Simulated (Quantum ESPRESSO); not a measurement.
# Monolayer HfNCl, strain +1 %: surface electronic structure, part 3 of 3

Aim: the bands that angle-resolved photoemission would see on monolayer HfNCl, strain +1 %, and the vacuum level. Spin–orbit coupling is left out of the bands unless a step names it.

Quantum ESPRESSO 7.5; DFT, PBEsol, plane waves, ultrasoft GBRV pseudopotentials, scalar-relativistic.

So far, gap on the k-mesh (eV): step 2 (relaxation) 2.36.

**5. Bands by layer**

The bands are solved at chosen points on the fixed potential, and their plane-wave coefficients give each state's share by layer.

Contents of bands.in:

```
&control
  calculation = 'bands'
  prefix = 'pes'
  outdir = './tmp'
  pseudo_dir = './pp'
  verbosity = 'high'
/
&system
  ibrav = 0
  nat = 6
  ntyp = 3
  ecutwfc = 40.0
  ecutrho = 200.0
  occupations = 'smearing'
  nbnd = 32
  smearing = 'fd'
  degauss = 0.00147
/
&electrons
  conv_thr = 3.6e-08
  mixing_beta = 0.3
  electron_maxstep = 120
  mixing_mode = 'local-TF'
  diago_full_acc = .true.
/
ATOMIC_SPECIES
Cl 35.4500 cl_pbesol_v1.4.uspp.F.UPF
Hf 178.4900 hf_pbesol_v1.uspp.F.UPF
N 14.0070 n_pbesol_v1.2.uspp.F.UPF
CELL_PARAMETERS angstrom
 3.600232790 0.000000000 0.000000000
 -1.800116400 3.117891610 0.000000000
 0.000000000 0.000000000 21.205205550
ATOMIC_POSITIONS crystal
Cl 0.333333330 0.666666670 0.643035580
Hf 0.666666670 0.333333330 0.559948020
N 0.000000000 0.000000000 0.540057080
N 0.666666670 0.333333330 0.459942920
Hf 0.000000000 0.000000000 0.440051980
Cl 0.333333330 0.666666670 0.356964420
K_POINTS crystal
48
 0.33333333 0.33333333 0.00000000 1
 0.31666667 0.31666667 0.00000000 1
 0.30000000 0.30000000 0.00000000 1
 0.28333333 0.28333333 0.00000000 1
 0.26666667 0.26666667 0.00000000 1
 0.25000000 0.25000000 0.00000000 1
 ! [... 40 more points ...]
 0.36666667 0.26666667 0.00000000 1
 0.35000000 0.30000000 0.00000000 1
```

Command:

```console
$ OMP_NUM_THREADS=1 mpirun -n 4 pw.x -nk 4 -in bands.in > bands.out
```

Log:

```text
[banner, memory and clock lines left out]
Program PWSCF v.7.5 starts

          URL

     Atomic positions and unit cell read from directory:
     ./tmp/pes.save/

     Message from routine setup:
     using ibrav=0 with symmetry is DISCOURAGED, use correct ibrav instead

     G-vector sticks info

     bravais-lattice index     =            0
     lattice parameter (alat)  =       6.8035  a.u.
     unit-cell volume          =    1606.3149 (a.u.)^3
     number of atoms/cell      =            6
     number of atomic types    =            3
     number of electrons       =        48.00
     number of Kohn-Sham states=           32
     kinetic-energy cutoff     =      40.0000  Ry
     charge density cutoff     =     200.0000  Ry
     Exchange-correlation= SLA  PW   PSX  PSC
                           (   1   4  10   8   0   0   0)

     celldm(1)=   6.803454  celldm(2)=   0.000000  celldm(3)=   0.000000
     celldm(4)=   0.000000  celldm(5)=   0.000000  celldm(6)=   0.000000

     crystal axes: (cart. coord. in units of alat)
               a(1) = (   1.000000   0.000000   0.000000 )
               a(2) = (  -0.500000   0.866025   0.000000 )
               a(3) = (   0.000000   0.000000   5.889954 )

     reciprocal axes: (cart. coord. in units 2 pi/alat)
               b(1) = (  1.000000  0.577351 -0.000000 )
               b(2) = (  0.000000  1.154701  0.000000 )
               b(3) = (  0.000000 -0.000000  0.169781 )

     PseudoPot. # 1 for Cl read from file:
     ./pp/cl_pbesol_v1.4.uspp.F.UPF
     Pseudo is Ultrasoft + core correction, Zval =  7.0
     Generated by new atomic code, or converted to UPF format
     Using radial grid of  909 points,  6 beta functions with:
                l(1) =   0
                l(2) =   0
                l(3) =   1
                l(4) =   1
                l(5) =   2
                l(6) =   2
     Q(r) pseudized with  8 coefficients,  rinner =    1.300   1.300   1.300
                                                       1.300   1.300

     PseudoPot. # 2 for Hf read from file:
     ./pp/hf_pbesol_v1.uspp.F.UPF
     Pseudo is Ultrasoft + core correction, Zval = 12.0
     Generated by new atomic code, or converted to UPF format
     Using radial grid of  921 points,  8 beta functions with:
                l(1) =   0
                l(2) =   0
                l(3) =   0
                l(4) =   1
[...]
l(8) =   3
     Q(r) pseudized with  6 coefficients,  rinner =    1.200   1.200   1.200
                                                       1.200   1.200   1.200
                                                       1.200

     PseudoPot. # 3 for N  read from file:
     ./pp/n_pbesol_v1.2.uspp.F.UPF
     Pseudo is Ultrasoft + core correction, Zval =  5.0
     Generated by new atomic code, or converted to UPF format
     Using radial grid of  729 points,  4 beta functions with:
                l(1) =   0
                l(2) =   0
                l(3) =   1
                l(4) =   1
     Q(r) pseudized with  8 coefficients,  rinner =    0.900   0.900   0.900

     atomic species   valence    mass     pseudopotential
     Cl                7.00    35.45000     Cl( 1.00)
     Hf               12.00   178.49000     Hf( 1.00)
     N                 5.00    14.00700     N ( 1.00)

     12 Sym. Ops., with inversion, found ( 6 have fractional translation)

                                    s                        frac. trans.

      isym =  1     identity

 cryst.   s( 1) = (     1          0          0      )
                  (     0          1          0      )
                  (     0          0          1      )

 cart.    s( 1) = (  1.0000000 -0.0000000  0.0000000 )
                  (  0.0000000  1.0000000  0.0000000 )
                  (  0.0000000  0.0000000  1.0000000 )

      isym =  2     180 deg rotation - cart. axis [1,0,0]

 cryst.   s( 2) = (     1          0          0      )    f =(  0.3333333 )
                  (    -1         -1          0      )       ( -0.3333333 )
                  (     0          0         -1      )       (  0.0000000 )

 cart.    s( 2) = (  1.0000000  0.0000000  0.0000000 )    f =(  0.5000000 )
                  (  0.0000000 -1.0000000  0.0000000 )       ( -0.2886750 )
                  (  0.0000000  0.0000000 -1.0000000 )       (  0.0000000 )

      isym =  3     120 deg rotation - cryst. axis [0,0,1]

 cryst.   s( 3) = (     0          1          0      )
                  (    -1         -1          0      )
                  (     0          0          1      )

 cart.    s( 3) = ( -0.5000000 -0.8660258  0.0000000 )
                  (  0.8660250 -0.5000000  0.0000000 )
                  (  0.0000000  0.0000000  1.0000000 )

      isym =  4     120 deg rotation - cryst. axis [0,0,-1]

 cryst.   s( 4) = (    -1         -1          0      )
                  (     1          0          0      )
                  (     0          0          1      )

 cart.    s( 4) = ( -0.5000000  0.8660258  0.0000000 )
[...]
isym =  5     180 deg rotation - cryst. axis [0,1,0]

 cryst.   s( 5) = (    -1         -1          0      )    f =(  0.3333333 )
                  (     0          1          0      )       ( -0.3333333 )
                  (     0          0         -1      )       (  0.0000000 )

[...]
6        Cl     tau(   6) = (  -0.0000000   0.5773500   2.1025040  )

   Crystallographic axes

     site n.     atom                  positions (cryst. coord.)
         1        Cl     tau(   1) = (  0.3333333  0.6666667  0.6430356  )
         2        Hf     tau(   2) = (  0.6666667  0.3333333  0.5599480  )
         3        N      tau(   3) = (  0.0000000  0.0000000  0.5400571  )
         4        N      tau(   4) = (  0.6666667  0.3333333  0.4599429  )
         5        Hf     tau(   5) = (  0.0000000  0.0000000  0.4400520  )
         6        Cl     tau(   6) = (  0.3333333  0.6666667  0.3569644  )

     number of k points=    48  Fermi-Dirac smearing, width (Ry)=  0.0015
                       cart. coord. in units 2pi/alat
        k(    1) = (   0.3333333   0.5773505   0.0000000), wk =   0.0416667
        k(    2) = (   0.3166667   0.5484830   0.0000000), wk =   0.0416667
        k(    3) = (   0.3000000   0.5196155   0.0000000), wk =   0.0416667
        k(    4) = (   0.2833333   0.4907480   0.0000000), wk =   0.0416667
        k(    5) = (   0.2666667   0.4618804   0.0000000), wk =   0.0416667
        k(    6) = (   0.2500000   0.4330129   0.0000000), wk =   0.0416667
        k(    7) = (   0.2333333   0.4041454   0.0000000), wk =   0.0416667
        k(    8) = (   0.2166667   0.3752779   0.0000000), wk =   0.0416667
        k(    9) = (   0.2000000   0.3464103   0.0000000), wk =   0.0416667
        k(   10) = (   0.1833333   0.3175428   0.0000000), wk =   0.0416667
[...]
cryst. coord.
[...]
k(   44) = (   0.4166667   0.1666667   0.0000000), wk =   0.0416667
        k(   45) = (   0.4000000   0.2000000   0.0000000), wk =   0.0416667
        k(   46) = (   0.3833333   0.2333333   0.0000000), wk =   0.0416667
        k(   47) = (   0.3666667   0.2666667   0.0000000), wk =   0.0416667
        k(   48) = (   0.3500000   0.3000000   0.0000000), wk =   0.0416667

     Dense  grid:    76813 G-vectors     FFT dimensions: (  36,  36, 192)

     Smooth grid:    54995 G-vectors     FFT dimensions: (  27,  27, 162)

     Dynamical RAM for                 wfc:       3.35 MB

     Dynamical RAM for     wfc (w. buffer):       3.35 MB

     Dynamical RAM for           str. fact:       3.52 MB

     Dynamical RAM for           local pot:       0.00 MB

     Dynamical RAM for          nlocal pot:      10.89 MB

     Dynamical RAM for                qrad:       8.18 MB

     Dynamical RAM for          rho,v,vnew:       9.21 MB

     Dynamical RAM for           G-vectors:       4.81 MB

     Dynamical RAM for          h,s,v(r/c):       0.19 MB

     Dynamical RAM for          <psi|beta>:       0.05 MB

     Dynamical RAM for                 psi:       6.70 MB

     Dynamical RAM for                hpsi:       6.70 MB

     Dynamical RAM for                spsi:       6.70 MB

     Dynamical RAM for      wfcinit/wfcrot:       6.72 MB

     Dynamical RAM for           addusdens:     112.22 MB

     Check: negative core charge=   -0.000016

     The potential is recalculated from file :
     ./tmp/pes.save/charge-density

     negative rho (up, down):  2.615E-01 0.000E+00
     Starting wfcs are   42 randomized atomic wfcs

     Band Structure Calculation
     Davidson diagonalization with overlap

     Computing kpt #:     1  of    12 on this pool

     Computing kpt #:     2  of    12 on this pool

     Computing kpt #:     3  of    12 on this pool

     Computing kpt #:     4  of    12 on this pool

     Computing kpt #:     5  of    12 on this pool

     Computing kpt #:     6  of    12 on this pool

     Computing kpt #:     7  of    12 on this pool

     Computing kpt #:     8  of    12 on this pool

     Computing kpt #:     9  of    12 on this pool

     Computing kpt #:    10  of    12 on this pool

     Computing kpt #:    11  of    12 on this pool

     Computing kpt #:    12  of    12 on this pool

     ethr =  7.50E-11,  avg # of iterations = 58.8

     End of band structure calculation

          k = 0.3333 0.5774 0.0000 (  6885 PWs)   bands (ev):

   -61.0859 -61.0859 -30.0526 -30.0526 -29.9473 -29.8193 -29.7486 -29.7486
   -14.4986 -14.4960 -12.5384 -12.5383  -4.7876  -4.7876  -4.0217  -3.8857
    -3.8857  -3.3466  -3.2672  -2.4529  -2.4529  -1.5308  -1.5308  -0.3161
     2.0403   3.4117   5.2302   5.2302   5.5954   5.9750   6.5470   6.5470

          k = 0.3167 0.5485 0.0000 (  6887 PWs)   bands (ev):

   -61.0866 -61.0852 -30.0561 -30.0505 -29.9447 -29.8177 -29.7540 -29.7432
   -14.5006 -14.4983 -12.5812 -12.5027  -4.8829  -4.6929  -4.0508  -3.9243
    -3.7928  -3.3669  -3.2796  -2.5098  -2.3589  -1.6307  -1.4317  -0.3282
     2.0595   3.4315   5.2216   5.2245   5.5756   5.9609   6.4855   6.6061

          k = 0.3000 0.5196 0.0000 (  6877 PWs)   bands (ev):

   -61.0875 -61.0846 -30.0610 -30.0485 -29.9378 -29.8131 -29.7597 -29.7374
   -14.5071 -14.5054 -12.6328 -12.4734  -4.9522  -4.6254  -4.1126  -3.8838
[...]
k = 0.2833 0.4907 0.0000 (  6867 PWs)   bands (ev):

[...]
k = 0.2667 0.4619 0.0000 (  6867 PWs)   bands (ev):

[...]
k = 0.2500 0.4330 0.0000 (  6861 PWs)   bands (ev):

[...]
k = 0.2333 0.4041 0.0000 (  6861 PWs)   bands (ev):

[...]
k = 0.2167 0.3753 0.0000 (  6857 PWs)   bands (ev):

[...]
k = 0.2000 0.3464 0.0000 (  6863 PWs)   bands (ev):

[...]
k = 0.1833 0.3175 0.0000 (  6845 PWs)   bands (ev):

[...]
k = 0.4167 0.4330 0.0000 (  6889 PWs)   bands (ev):

[...]
k = 0.4000 0.4619 0.0000 (  6881 PWs)   bands (ev):

[...]
k = 0.3833 0.4907 0.0000 (  6879 PWs)   bands (ev):

[...]
k = 0.3667 0.5196 0.0000 (  6871 PWs)   bands (ev):

[...]
2.1115   3.4875   5.1767   5.2225   5.5312   5.9325   6.3796   6.6567

          k = 0.3500 0.5485 0.0000 (  6871 PWs)   bands (ev):

   -61.0866 -61.0852 -30.0553 -30.0518 -29.9443 -29.8178 -29.7534 -29.7437
   -14.5003 -14.4981 -12.5787 -12.5044  -4.9045  -4.6709  -4.0278  -3.9715
    -3.7691  -3.3620  -3.2789  -2.5215  -2.3521  -1.6405  -1.4221  -0.3275
     2.0585   3.4310   5.2174   5.2289   5.5771   5.9629   6.4739   6.6091

     XML data file, pseudopotentials, collected wavefunctions

                                        0.00s GPU  (     761 calls)
```

Wall time 53 s (4 MPI ranks of Intel Xeon at 2.70GHz, shared host); 3.5 min of CPU time.

A(k,E), total over k along the path and E. Zero: valence-band maximum.

Ten even steps from '_' (0.0 eV⁻¹) to '@' (5.7 eV⁻¹), each cell a mean:
```
**##**==----::..++**++------++****--::==++====--====++**##**
____..--==++==--::--**######**++--::--::::::----::::--..____
______..::--------::..::--::....::::::::::--======--..______
::::::..__..::--==++++------==++++++++====--::..____..::::::
______..::..__....::--======--::..__________..::::..________
__..::..__________________________________________..::::..__
....____________________________________________________....
____________________________________________________________
____________________________________________________________
____________________________________________________________
::::::::::::::::::::::::::::::::::::::::..........::::::::::
__..::----..____________..____________::--========--::::::__
====--====++********##@@@@@@%%**++++++==----::::::::::::--==
================++**++--::--==****++++++++==::::::----======
::::......::--==--..__________..--====--==++%%@@%%++==::::::
++**####++======++++****++++**++++====++++==------++**####++
##**************++****##%%##******++++******++++++********##
==--------============--::--======--::::..::::::::::::::--==
..::::::::......__________________..::::::__________..::::..
__________________________________________::::::::::..______
____________________________________________________________
____________________________________________________________
```
Columns: k along the path (Å⁻¹) from 0 to 2.75; rows upwards: E (eV) from -6.80 to 5.86.

A(k,E), top over k along the path and E. Zero: valence-band maximum.

Ten even steps from '0' (0.01 eV⁻¹) to '9' (2.32 eV⁻¹), each cell a mean:
```
444322103442123442133322233444
001223221245554321111122111100
000011111111211011111111110000
000000112221112322221100000000
000000000112222100000000000000
000000000000000000000000000000
000000000000000000000000000000
000000000000000000000000000000
000000000000000000000000000000
000000000000000000000000000000
000000111111111111110000000000
001110000000100000001111111100
211223445579998643321111111112
222333334652224554444322222222
110012343100000134334577753111
566654333333233333332211245775
655555532223433223456544444456
322212222221112222111223222223
111111000000000000111000001111
000000000000000000000111110000
000000000000000000000000000000
000000000000000000000000000000
```
Columns: k along the path (Å⁻¹) from 0 to 2.75; rows upwards: E (eV) from -6.80 to 5.86.

A(k,E), middle over k along the path and E. Zero: valence-band maximum.

Values in eV⁻¹, 12 rows by 16 columns, each cell a mean:
```
1.08 1.22 1.20 0.86 0.79 1.01 0.76 0.91 1.12 0.79 1.00 0.96 0.89 0.95 1.20 1.07
0.29 0.63 0.80 0.99 1.10 0.94 1.10 0.98 0.84 1.20 1.50 1.41 1.18 1.03 0.64 0.29
0.43 0.42 0.68 0.52 0.58 0.96 1.15 1.06 0.83 0.37 0.12 0.39 0.69 0.70 0.35 0.43
0.68 0.41 0.04 0.03 0.03 0.03 0.04 0.04 0.03 0.03 0.02 0.03 0.03 0.06 0.48 0.68
0.05 0.04 0.03 0.03 0.03 0.03 0.03 0.03 0.03 0.03 0.03 0.03 0.03 0.04 0.04 0.05
0.81 0.75 0.49 0.46 0.49 0.52 0.53 0.52 0.51 0.48 0.41 0.35 0.44 0.66 0.80 0.81
1.08 1.03 1.25 1.08 0.69 0.53 0.63 0.59 0.53 0.77 1.23 1.52 1.50 1.27 0.88 1.04
1.10 1.04 0.85 0.81 0.79 0.64 0.44 0.52 0.79 0.90 0.82 0.73 0.84 0.88 1.20 1.14
0.76 0.90 0.91 1.21 1.45 1.52 1.48 1.53 1.52 1.38 1.17 1.14 1.17 1.13 0.83 0.70
1.12 1.04 1.23 1.17 1.29 1.50 1.58 1.53 1.37 1.09 0.72 0.58 0.44 0.50 0.82 1.18
0.09 0.16 0.12 0.09 0.07 0.05 0.05 0.05 0.06 0.15 0.49 0.51 0.47 0.48 0.41 0.13
0.02 0.02 0.02 0.02 0.02 0.02 0.02 0.02 0.02 0.02 0.02 0.03 0.03 0.03 0.02 0.02
```
Columns: k along the path (Å⁻¹) from 0 to 2.75; rows upwards: E (eV) from -6.80 to 5.86.

Peaks of A(k,E) at the labelled points: for each region the eleven nearest the zero at most, each over 6 % of that point's highest, and the highest may be left out; weight and spread sum the levels within three half widths or 0.3 eV, so near peaks share levels. Peaks of the spectral function, the first 40 of 91 rows:

```csv
point,weight on,E (eV),A (1/eV),weight near the peak,rms spread of levels (eV)
K,total,-4.48,8.025,2,0
K,total,-3.58,9.231,3,0.064
K,total,-3,6.692,2,0.04
K,total,-2.14,8.133,2,0
K,total,-1.22,8.048,2,0
K,total,0,4.049,1,0
K,total,2.36,4.008,1,0
K,total,3.72,4,1,0
K,total,5.54,8.185,2,0
K,top,-4.48,2.531,0.631,0
K,top,-3.58,3.683,0.969,0.036
K,top,-3,2.852,0.862,0.04
K,top,-2.14,1.673,0.406,0
K,top,-1.22,1.537,0.381,0
K,top,2.36,0.425,0.105,0
K,top,3.72,0.606,0.151,0
K,top,5.54,2.278,0.559,0
K,middle,-4.48,2.964,0.738,0
K,middle,-3.7,3.664,1.063,0.054
K,middle,-2.98,1.012,0.275,0.039
K,middle,-2.14,4.787,1.187,0
K,middle,-1.22,4.973,1.238,0
K,middle,0,3.623,0.901,0
K,middle,2.36,3.158,0.79,0
K,middle,3.72,2.787,0.699,0
K,middle,5.54,3.627,0.883,0
Γ,total,-3.9,12.19,3,0
Γ,total,-3.3,9.117,3,0.069
Γ,total,-2.12,4.167,1,0
Γ,total,-1.28,13.67,4,0.033
Γ,total,-0.02,4.027,1,0
Γ,total,3.48,8.186,2,0
Γ,total,3.82,4.516,1,0
Γ,total,4.74,8.366,2,0
Γ,total,5.08,5.681,2,0.065
Γ,total,5.18,5.538,2,0.065
Γ,total,5.72,4.184,1,0
Γ,top,-3.9,2.217,0.539,0
Γ,top,-3.44,1.97,0.721,0.073
Γ,top,-3.3,1.704,0.721,0.073
```

States with weight above 0.08 nearest the zero at K of the zone, within the window kept, -5.4 to 5.9 eV (levels that the program groups as degenerate share a row):

```csv
E (eV),"weight, total","weight, top","weight, middle"
-4.47,2.00,0.63,0.74
-3.71,1.00,0.07,0.85
-3.57,2.00,0.89,0.21
-3.03,1.00,0.44,0.12
-2.95,1.00,0.42,0.16
-2.14,2.00,0.41,1.19
-1.21,2.00,0.38,1.24
0.00,1.00,0.05,0.90
2.36,1.00,0.10,0.79
3.73,1.00,0.15,0.70
```

States with weight above 0.08 nearest the zero at Γ of the zone, within the window kept, -5.4 to 5.9 eV (levels that the program groups as degenerate share a row):

```csv
E (eV),"weight, total","weight, top","weight, middle"
-3.90,3.00,0.54,1.92
-3.44,1.00,0.41,0.19
-3.29,2.00,0.32,1.37
-2.11,1.00,0.31,0.38
-1.31,2.00,0.80,0.41
-1.25,2.00,0.85,0.31
-0.01,1.00,0.20,0.60
3.49,2.00,0.45,1.10
3.82,1.00,0.18,0.64
4.75,2.00,0.54,0.93
```

States with weight above 0.08 nearest the zero at M of the zone, within the window kept, -5.4 to 5.9 eV (levels that the program groups as degenerate share a row):

```csv
E (eV),"weight, total","weight, top","weight, middle"
-3.59,1.00,0.32,0.35
-2.96,1.00,0.15,0.69
-2.56,1.00,0.40,0.21
-2.50,1.00,0.18,0.64
-2.38,1.00,0.48,0.04
-2.20,1.00,0.38,0.23
-1.22,1.00,0.19,0.61
-0.57,1.00,0.04,0.92
-0.47,1.00,0.16,0.68
3.51,1.00,0.11,0.77
```

**6. Summary of results**

```json
{"ionisation potential": "6.73 eV", "electron affinity (Kohn–Sham)": "4.37 eV"}
```

**Reading.** The valence top of monolayer HfNCl, strain +1 % lies 6.73 eV below the vacuum and the lowest empty level 4.37 eV. The gap on the path is nearly direct (the least direct gap, at K, is within 0.03 eV). The structure comes from a computed Materials Project entry, not from a measurement. The strain counts from the parent's lattice, not from this functional's own. Spin–orbit coupling is left out, which matters for the heavy atoms here. The affinity uses the Kohn–Sham gap, which is too small, so the true affinity is lower and the true ionisation potential usually higher.

[Logs are printed without paths, hosts, clocks, repeated set-up lines and the standing remarks that a program may print on its own settings, such as how far it seeks lower states.]

[Hosts, paths, dates, database ids (printed as entryN), source tags and the programs' standing remarks are cut or masked in the printed files.]

[Maps of the electrostatic potential energy from the unnamed code leave out the sawtooth potential of an applied field or a dipole correction, so their vacuum need not be flat; work functions include it.]
